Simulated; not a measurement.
# AlAs (F-43m): free strain along [001] against strain, fitted and tested on a withheld row

System: AlAs (F-43m), 1 Al and 1 As in the cell. From the study “AlAs (F-43m) under biaxial strain in the (001) plane”.

Method: DFT PBE, scalar-relativistic, plane waves, PAW; PAW set soft_1. Settings shared by all rows: cutoff 420 eV. Only the zone centre was solved, so an instability at another wavevector cannot show here.

Stress is positive in compression; energies are extrapolated to zero smearing, and E0 is that at rest; the axis is the normal of the plane; the edges not held and the atoms are relaxed in each cell.

The table, with one value held back:

```csv
strain (%),free strain along [001] (%)
-4,3.642
-3,2.753
-2,1.851
-1,?
0,0.000
1,-0.942
2,-1.914
3,-2.908
4,-3.926
```

Choose a law, fit it, and give the withheld free strain along [001] (strain = -1 %).

**Law.** A free edge answers a strain in proportion at first, so a cubic holds the ratio and its change. In symbols, y = c0 + c1 x + c2 x² + c3 x³, both in %, with free strain along [001] in %.

**Fit.** Least squares on 8 rows gives c0 = 0.0041464, c1 = -0.93953, c2 = -0.0091057 and c3 = -4.1010e-4.

```csv
strain (%),computed,fit,computed − fit
-4,3.642,3.6428,-0.0008
-3,2.753,2.7519,0.0011
-2,1.851,1.8501,0.0009
0,0.000,0.0041,-0.0041
1,-0.942,-0.9449,0.0029
2,-1.914,-1.9146,0.0006
3,-2.908,-2.9075,-0.0005
4,-3.926,-3.9259,-0.0001
```

At zero strain the ratio is −c1 = 0.94, which for a (001) plane of a cubic crystal is 2 C12/C11.

**Prediction.** At strain = -1 % the law predicts 0.9350 %. The computed value is 0.934 %, 0.0010 below the prediction (0.1 % of it). The row lies between fitted rows, so this is an interpolation. The miss is smaller than the rms residual of the fit, 0.0019.

Wall times in the study that this comes from, which may hold more runs than are used here (PBE, AlAs, 2 atoms, cutoff 420 eV), all on 4 threads of Intel Xeon Platinum 8375C at 2.90GHz (Ice Lake), shared host:

| run | k-mesh | runs | wall time |
| --- | --- | --- | --- |
| cell relaxation | 8×8×8 | 1 | 2.3 s |
| cell relaxation | 12×12×12 | 9 | 2.2 to 12 s each |
| DFPT phonons | 12×12×12 | 9 | 27 s to 1.9 min each |

[Logs are printed without paths, hosts, clocks, repeated set-up lines and the standing remarks that a program may print on its own settings, such as how far it seeks lower states.]

[Hosts, paths, dates, database ids (printed as entryN), source tags and the programs' standing remarks are cut or masked in the printed files.]
